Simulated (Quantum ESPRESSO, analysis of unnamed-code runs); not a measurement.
# A hop of O in Li2O (Fm-3m), charge +2 (Quantum ESPRESSO)

Aim: the barrier of one jump in Li2O (Fm-3m) at charge +2: V_O hop (3.3 Å). The model is a cell of 81 host atoms with 1 O taken out; O is the atom that moves.

Program: Quantum ESPRESSO 7.5. Level of theory: Quantum ESPRESSO plane-wave DFT, PBEsol, GBRV 1.5 PBEsol potentials; nudged elastic band between two relaxed defect structures at fixed charge in a uniform background. Results are calculated unless marked as measured.

## (1) Set-up

The cell holds 80 atoms: 54 Li and 26 O. Its edges and angles: a = 9.719 Å, b = 9.719 Å, c = 9.719 Å, α = 60.0°, β = 60.0°, γ = 60.0°. It derives from Li2O (space group Fm-3m). Nearest the centre at fractional (0.500, 0.333, 0.667): Li31 at 1.14 Å, Li44 at 1.17 Å, O45 at 1.64 Å, Li13 at 2.53 Å, Li7 at 2.55 Å, Li40 at 2.56 Å, Li68 at 2.56 Å, Li35 at 2.57 Å. The cell carries charge +2.

The cell's shortest repeat is 9.7 Å.

## (2) Relaxation of the start point, charge +2

The ends come first: from an unrelaxed start the top is counted from too high an energy, and the barrier comes out too low. Small random displacements break the symmetry of the ideal sites, so that the defect can distort if it gains by it. The charge of +2 is set by the electron count, and a uniform background keeps the cell neutral. A width of 0.01 eV lets levels that lie close at the Fermi energy share an electron.

A first try with fixed occupations did not converge, so this run has a small smearing.

The input, pw.in:

```
&CONTROL
  calculation = 'relax'
  prefix = 'pwscf'
  outdir = './tmp'
  pseudo_dir = './pseudo'
  tprnfor = .true.
  disk_io = 'low'
  nstep = 70
  forc_conv_thr = 0.00078
  etot_conv_thr = 0.0001
/
&SYSTEM
  ibrav = 0
  nat = 80
  ntyp = 2
  ecutwfc = 40
  ecutrho = 324
  nbnd = 162
  occupations = 'smearing'
  smearing = 'fd'
  degauss = 0.00073499
  tot_charge = 2
  nosym = .true.
/
&ELECTRONS
  conv_thr = 8d-08
  electron_maxstep = 100
  mixing_beta = 0.5
/
&IONS
  ion_dynamics = 'bfgs'
/
ATOMIC_SPECIES
Li     6.9400 li_pbesol_v1.4.uspp.F.UPF
O     15.9990 o_pbesol_v1.2.uspp.F.UPF
CELL_PARAMETERS angstrom
   0.0000000000    6.8725884295    6.8725884295
   6.8725884295    0.0000000000    6.8725884295
   6.8725884295    6.8725884295    0.0000000000
ATOMIC_POSITIONS crystal
Li     0.2531600291    0.2480987508    0.2508973536
Li     0.0858416196    0.0814753874    0.0808751192
O      0.0018879218   -0.0001549301    0.0017759278
Li     0.2482123979    0.2536304605    0.5817115972
Li     0.0803208497    0.0827896718    0.4171484024
O      0.0008645370   -0.0020259658    0.3313132529
Li     0.2530609854    0.2469264774    0.9163276554
Li     0.0845093775    0.0827414728    0.7467795406
O     -0.0020626062   -0.0017931099    0.6700353278
Li     0.2532780671    0.5810342754    0.2483826509
Li     0.0827727770    0.4203333803    0.0822658311
O     -0.0023247462    0.3316208371    0.0008854981
Li     0.2531539660    0.5803456809    0.5829609630
Li     0.0838853238    0.4147444531    0.4200084993
O      0.0024287328    0.3351709019    0.3306176780
Li     0.2476060624    0.5820061025    0.9170043159
Li     0.0817052379    0.4174871970    0.7531790882
O      0.0005836235    0.3304579124    0.6658352113
Li     0.2523029668    0.9132296455    0.2513716631
Li     0.0846554858    0.7462203336    0.0845393398
O     -0.0010272030    0.6687147304    0.0020667676
Li     0.2480340158    0.9147501694    0.5866852124
Li     0.0803382796    0.7515865911    0.4191840700
O      0.0013801729    0.6671129449    0.3351844055
Li     0.2485823739    0.9184349669    0.9138591582
Li     0.0807226075    0.7525833407    0.7483456437
O      0.0031846237    0.6661001509    0.6669645779
Li     0.5811576204    0.2482059996    0.2507153661
Li     0.4201051041    0.0809141313    0.0834794124
O      0.3364086723   -0.0007804666    0.0006350664
Li     0.5857805557    0.2494481287    0.5847271372
Li     0.4144167030    0.0845548198    0.4196274783
O      0.3366297381   -0.0000629610    0.3329325185
Li     0.5846959614    0.2462227332    0.9177875354
Li     0.4140965395    0.0832425594    0.7534400354
O      0.3330187888    0.0027816914    0.6634113940
Li     0.5822642147    0.5827989118    0.2536601259
Li     0.4177036384    0.4193920444    0.0801341949
O      0.3310612030    0.3359545573    0.0016909777
Li     0.5813472076    0.5832401040    0.5869165755
Li     0.4161078442    0.4160029458    0.4143152897
O      0.3305784925    0.3362889206    0.3320689382
Li     0.5816854292    0.5833538130    0.9147404496
Li     0.4166001266    0.4171664046    0.7528417251
O      0.3314345886    0.3309096336    0.6684862955
Li     0.5845986389    0.9140683666    0.2528816822
Li     0.4138170526    0.7488192408    0.0845064270
O      0.3311253478    0.6689161903   -0.0021559819
Li     0.5828989464    0.9154322506    0.5869917179
Li     0.4182947899    0.7478436240    0.4193406083
O      0.3364586955    0.6646208407    0.3342966780
Li     0.5867656340    0.9163937179    0.9140360989
Li     0.4155721889    0.7532188187    0.7505564092
O      0.3301646596    0.6665428484    0.6696505620
Li     0.9189292299    0.2505848368    0.2463923108
Li     0.7495190949    0.0867487075    0.0830604780
O      0.6665682197   -0.0001158418   -0.0029757615
Li     0.9149100483    0.2477670986    0.5840982563
Li     0.7510764523    0.0820845814    0.4196095378
O      0.6667703267    0.0031662466    0.3303432638
Li     0.9167538362    0.2525991840    0.9174071266
Li     0.7508567459    0.0839754144    0.7521475819
O      0.6666478013    0.0018923686    0.6631109204
Li     0.9129582168    0.5841874440    0.2519266473
Li     0.7486275542    0.4181175704    0.0805497574
O      0.6658117608    0.3315031991    0.0037268137
Li     0.9166094400    0.5798426103    0.5845723822
Li     0.7491117953    0.4198352163    0.4172037073
O      0.6701892206    0.3312595231    0.3334140028
Li     0.9144782404    0.5853703008    0.9189901474
Li     0.7507331962    0.4151804599    0.7532071225
Li     0.9140082950    0.9200217858    0.2501456884
Li     0.7491437462    0.7484219999    0.0870870561
O      0.6639834428    0.6696321201    0.0010879615
Li     0.9182990643    0.9190179147    0.5825512381
Li     0.7493944941    0.7533120980    0.4167373152
O      0.6681343672    0.6630311854    0.3336004674
Li     0.9170360980    0.9131455738    0.9173611270
Li     0.7481445429    0.7516325561    0.7526532889
O      0.6676525446    0.6659786062    0.6635542332
K_POINTS gamma
```

On the command line:

```
> OMP_NUM_THREADS=1 mpirun -n 4 pw.x -in pw.in > pw.out
```

Log:

```text
[shortened: banners, details of potentials and solvers, and blank lines are left out]
     gamma-point specific algorithms are used
     one sub-group per band group will be used
     scalapack distributed-memory algorithm (size of sub-group:  2*  2 procs)
     bravais-lattice index     =            0
     lattice parameter (alat)  =      18.3668  a.u.
     unit-cell volume          =    4381.1448 (a.u.)^3
     number of atoms/cell      =           80
     number of atomic types    =            2
     number of electrons       =       316.00
     number of Kohn-Sham states=          162
     kinetic-energy cutoff     =      40.0000  Ry
     charge density cutoff     =     324.0000  Ry
     scf convergence threshold =      8.0E-08
     mixing beta               =       0.5000
     number of iterations used =            8  plain     mixing
     energy convergence thresh.=      1.0E-04
     force convergence thresh. =      7.8E-04
     Exchange-correlation= SLA  PW   PSX  PSC
                           (   1   4  10   8   0   0   0)
     nstep                     =           70
     crystal axes: (cart. coord. in units of alat)
               a(1) = (   0.000000   0.707107   0.707107 )
               a(2) = (   0.707107   0.000000   0.707107 )
               a(3) = (   0.707107   0.707107   0.000000 )
     PseudoPot. # 1 for Li read from file:
     li_pbesol_v1.4.uspp.F.UPF
     Pseudo is Ultrasoft, Zval =  3.0
     PseudoPot. # 2 for O  read from file:
     o_pbesol_v1.2.uspp.F.UPF
     Pseudo is Ultrasoft + core correction, Zval =  6.0
[...]
atomic species   valence    mass     pseudopotential
     Li                3.00     6.94000     Li( 1.00)
     O                 6.00    15.99900     O ( 1.00)
     No symmetry found
     site n.     atom                  positions (alat units)
         1        Li     tau(   1) = (   0.3528435   0.3564224   0.3544435  )
         2        Li     tau(   2) = (   0.1147991   0.1178865   0.1183110  )
         3        O      tau(   3) = (   0.0011462   0.0025907   0.0012254  )
         4        Li     tau(   4) = (   0.5906760   0.5868449   0.3548565  )
         5        Li     tau(   5) = (   0.3535096   0.3517639   0.1153366  )
         6        O      tau(   6) = (   0.2328413   0.2348852  -0.0008213  )
         7        Li     tau(   7) = (   0.8225449   0.8268826   0.3535445  )
         8        Li     tau(   8) = (   0.5865599   0.5878100   0.1182642  )
[...]
number of k points=     1  Fermi-Dirac smearing, width (Ry)=  0.0007
                       cart. coord. in units 2pi/alat
        k(    1) = (   0.0000000   0.0000000   0.0000000), wk =   2.0000000
     Dense  grid:   215632 G-vectors     FFT dimensions: ( 108, 108, 108)
     Smooth grid:    74755 G-vectors     FFT dimensions: (  75,  75,  75)
     starting charge     293.6563, renormalised to     316.0000
     Self-consistent Calculation
     iteration #  1     ecut=    40.00 Ry     beta= 0.50
     total energy              =   -1621.24786070 Ry
     estimated scf accuracy    <       2.52843172 Ry
     iteration #  2     ecut=    40.00 Ry     beta= 0.50
     total energy              =   -1620.98451564 Ry
     estimated scf accuracy    <       1.33260042 Ry
     iteration #  3     ecut=    40.00 Ry     beta= 0.50
     total energy              =   -1621.21149380 Ry
     estimated scf accuracy    <       0.56500781 Ry
[...]
[... 134 further cycles ...]
[...]
estimated scf accuracy    <       0.00000015 Ry
     iteration #  4     ecut=    40.00 Ry     beta= 0.50
     total energy              =   -1621.44906046 Ry
     estimated scf accuracy    <       0.00000003 Ry
     iteration #  5     ecut=    40.00 Ry     beta= 0.50
     total energy              =   -1621.44906046 Ry
     estimated scf accuracy    <          3.3E-09 Ry
     iteration #  6     ecut=    40.00 Ry     beta= 0.50
     End of self-consistent calculation
          k = 0.0000 0.0000 0.0000 (  9382 PWs)   bands (ev):
   -39.6417 -39.6204 -39.6189 -39.6169 -39.6001 -39.5985 -39.5973 -39.5802
   -39.3493 -39.2926 -39.2922 -39.2905 -39.2896 -39.2893 -39.2633 -39.2626
   -39.2621 -39.2456 -39.2358 -39.2358 -39.2350 -39.2116 -39.2054 -39.2048
   -39.2040 -39.2040 -39.2033 -39.2028 -39.1735 -39.1727 -39.1667 -39.1655
   -39.1563 -39.1551 -39.1550 -39.1355 -39.1308 -39.1300 -39.1296 -39.1262
   -39.1147 -39.1133 -39.1132 -39.0924 -39.0915 -39.0697 -39.0686 -39.0676
   -39.0480 -39.0235 -39.0143 -39.0125 -39.0115 -38.9496 -12.5343 -12.4463
   -12.4460 -12.4458 -12.4365 -12.4359 -12.4356 -12.4319 -12.4317 -12.3872
[...]
the Fermi energy is     3.9607 ev
!    total energy              =   -1621.44906046 Ry
     estimated scf accuracy    <          5.1E-10 Ry
     smearing contrib. (-TS)   =       0.00000000 Ry
     internal energy E=F+TS    =   -1621.44906046 Ry
     The total energy is F=E-TS. E is the sum of the following terms:
     one-electron contribution =    -715.64812192 Ry
     hartree contribution      =     425.72546689 Ry
     xc contribution           =    -371.67000670 Ry
     ewald contribution        =    -959.85639872 Ry
     convergence has been achieved in   6 iterations
     Forces acting on atoms (cartesian axes, Ry/au):
     atom    1 type  1   force =     0.00020597   -0.00033591   -0.00021139
     atom    2 type  1   force =    -0.00028661    0.00011524   -0.00060881
     atom    3 type  2   force =    -0.00000604    0.00073006   -0.00013692
     atom    4 type  1   force =     0.00004731    0.00009755   -0.00003598
     atom    5 type  1   force =     0.00045747    0.00022086   -0.00021333
     atom    6 type  2   force =    -0.00053996   -0.00010117   -0.00001543
     atom    7 type  1   force =    -0.00007529   -0.00022948    0.00018860
     atom    8 type  1   force =     0.00022378   -0.00000476    0.00001849
[...]
Total force =     0.004303     Total SCF correction =     0.000033
     Energy error            =      6.6E-05 Ry
     Gradient error          =      9.4E-04 Ry/Bohr
     number of scf cycles    =  14
     number of bfgs steps    =  13
     energy             old  =   -1621.4489944836 Ry
     energy             new  =   -1621.4490604628 Ry
     CASE: energy            _new < energy            _old
     new trust radius        =       0.0038996674 bohr
     new conv_thr            =       0.0000000008 Ry
ATOMIC_POSITIONS (crystal)
Li               0.2511264634        0.2490405375        0.2507693097
Li               0.0849951613        0.0791523106        0.0849837231
O                0.0015053387       -0.0015941115        0.0018797645
Li               0.2501735496        0.2495144856        0.5832825019
Li               0.0867846677        0.0785032315        0.4113719952
O                0.0016891765       -0.0016373803        0.3320575046
Li               0.2469019729        0.2430934802        0.9224330038
Li               0.0861497190        0.0783606448        0.7569363853
[...]
Self-consistent Calculation
     iteration #  1     ecut=    40.00 Ry     beta= 0.50
     total energy              =   -1621.44908907 Ry
     estimated scf accuracy    <       0.00002833 Ry
     iteration #  2     ecut=    40.00 Ry     beta= 0.50
     total energy              =   -1621.44909467 Ry
     estimated scf accuracy    <       0.00000111 Ry
     iteration #  3     ecut=    40.00 Ry     beta= 0.50
     total energy              =   -1621.44909501 Ry
     estimated scf accuracy    <       0.00000009 Ry
     iteration #  4     ecut=    40.00 Ry     beta= 0.50
     total energy              =   -1621.44909504 Ry
     estimated scf accuracy    <       0.00000002 Ry
     iteration #  5     ecut=    40.00 Ry     beta= 0.50
     total energy              =   -1621.44909504 Ry
     estimated scf accuracy    <          2.6E-09 Ry
     iteration #  6     ecut=    40.00 Ry     beta= 0.50
     End of self-consistent calculation
          k = 0.0000 0.0000 0.0000 (  9382 PWs)   bands (ev):
   -39.6403 -39.6188 -39.6173 -39.6154 -39.5986 -39.5970 -39.5960 -39.5787
   -39.3498 -39.2937 -39.2934 -39.2908 -39.2907 -39.2903 -39.2643 -39.2638
   -39.2634 -39.2452 -39.2369 -39.2365 -39.2362 -39.2101 -39.2063 -39.2060
   -39.2054 -39.2053 -39.2047 -39.2045 -39.1746 -39.1744 -39.1678 -39.1671
   -39.1567 -39.1563 -39.1562 -39.1342 -39.1316 -39.1315 -39.1312 -39.1234
   -39.1145 -39.1138 -39.1135 -39.0934 -39.0929 -39.0687 -39.0682 -39.0675
   -39.0441 -39.0209 -39.0118 -39.0109 -39.0104 -38.9475 -12.5349 -12.4471
   -12.4470 -12.4469 -12.4375 -12.4374 -12.4372 -12.4330 -12.4329 -12.3880
[...]
the Fermi energy is     3.9611 ev
!    total energy              =   -1621.44909504 Ry
     estimated scf accuracy    <          2.3E-10 Ry
     smearing contrib. (-TS)   =       0.00000000 Ry
     internal energy E=F+TS    =   -1621.44909504 Ry
     The total energy is F=E-TS. E is the sum of the following terms:
     one-electron contribution =    -715.64864726 Ry
     hartree contribution      =     425.72523447 Ry
     xc contribution           =    -371.67022132 Ry
     ewald contribution        =    -959.85546093 Ry
     convergence has been achieved in   6 iterations
     Forces acting on atoms (cartesian axes, Ry/au):
     atom    1 type  1   force =     0.00020689   -0.00009920   -0.00013488
     atom    2 type  1   force =     0.00005379   -0.00003421   -0.00024217
     atom    3 type  2   force =     0.00006401    0.00026870   -0.00006617
     atom    4 type  1   force =    -0.00017855    0.00006466   -0.00000972
     atom    5 type  1   force =     0.00036596    0.00013822   -0.00028955
     atom    6 type  2   force =    -0.00018746   -0.00012894   -0.00010482
     atom    7 type  1   force =    -0.00008580   -0.00009699    0.00009485
     atom    8 type  1   force =     0.00016829    0.00002354    0.00000083
[...]
Total force =     0.002896     Total SCF correction =     0.000032
     Energy error            =      3.5E-05 Ry
     Gradient error          =      5.1E-04 Ry/Bohr
     bfgs converged in  15 scf cycles and  14 bfgs steps
     (criteria: energy <  1.0E-04 Ry, force <  7.8E-04 Ry/Bohr)
     End of BFGS Geometry Optimization
     Final energy             =   -1621.4490950404 Ry
Begin final coordinates
ATOMIC_POSITIONS (crystal)
Li               0.2511264634        0.2490405375        0.2507693097
Li               0.0849951613        0.0791523106        0.0849837231
O                0.0015053387       -0.0015941115        0.0018797645
Li               0.2501735496        0.2495144856        0.5832825019
Li               0.0867846677        0.0785032315        0.4113719952
O                0.0016891765       -0.0016373803        0.3320575046
Li               0.2469019729        0.2430934802        0.9224330038
Li               0.0861497190        0.0783606448        0.7569363853
[...]
End final coordinates
   JOB DONE.
```

Wall time 11 min (4 MPI ranks of Intel Xeon Platinum 8259CL at 2.50GHz (Skylake/Cascade Lake), shared host); peak memory 1.3 GiB; 45 min of CPU time.

Relaxation path:

| step | energy less that of the first step (eV) |
| --- | --- |
| 0 | 0.0000 |
| 1 | -0.8973 |
| 2 | -1.7635 |
| 3 | -2.6057 |
| 4 | -3.0165 |
| 5 | -3.1074 |
| 6 | -3.2217 |
| 7 | -3.3390 |
| 8 | -3.3635 |
| 9 | -3.3746 |
| 10 | -3.3855 |
| 11 | -3.3928 |
| 12 | -3.3938 |
| 13 | -3.3947 |
| 14 | -3.3952 |

The atoms that moved most (Å):

| atom | dx | dy | dz | length |
| --- | --- | --- | --- | --- |
| Li31 | -0.189 | -0.208 | -0.199 | 0.344 |
| Li58 | -0.177 | 0.193 | 0.213 | 0.337 |
| Li62 | -0.204 | 0.172 | -0.199 | 0.333 |
| Li68 | -0.212 | -0.183 | 0.171 | 0.328 |
| Li44 | 0.168 | -0.202 | -0.191 | 0.325 |
| Li34 | 0.208 | 0.174 | -0.174 | 0.322 |
| Li40 | 0.166 | -0.191 | 0.198 | 0.322 |
| Li71 | 0.177 | 0.162 | 0.189 | 0.305 |

Neighbours of O45 at the end:

| atom | distance (Å) |
| --- | --- |
| Li44 | 1.889 |
| Li31 | 1.889 |
| Li17 | 2.005 |
| Li4 | 2.005 |
| Li35 | 2.022 |
| Li13 | 2.023 |
| Li41 | 2.026 |
| Li7 | 2.027 |

This step gave:

```yaml
highest_filled_level: 2.763 eV
lowest_empty_level: 5.367 eV
r_m_s_move_of_the_farther_half_of_the_atoms: 0.03825 Å
largest_move_from_the_ideal_geometry_of_this_structure_a_common_shift_of_the_far_atoms_taken_out: 0.3394 Å
```

The relaxation gained 3.395 eV and ended with a largest force component of 0.013 eV/Å.

[end of part 1 of 3]

[Logs are printed without paths, hosts, clocks, repeated set-up lines and the standing remarks that a program may print on its own settings, such as how far it seeks lower states.]

[Hosts, paths, dates, database ids (printed as entryN), source tags and the programs' standing remarks are cut or masked in the printed files.]
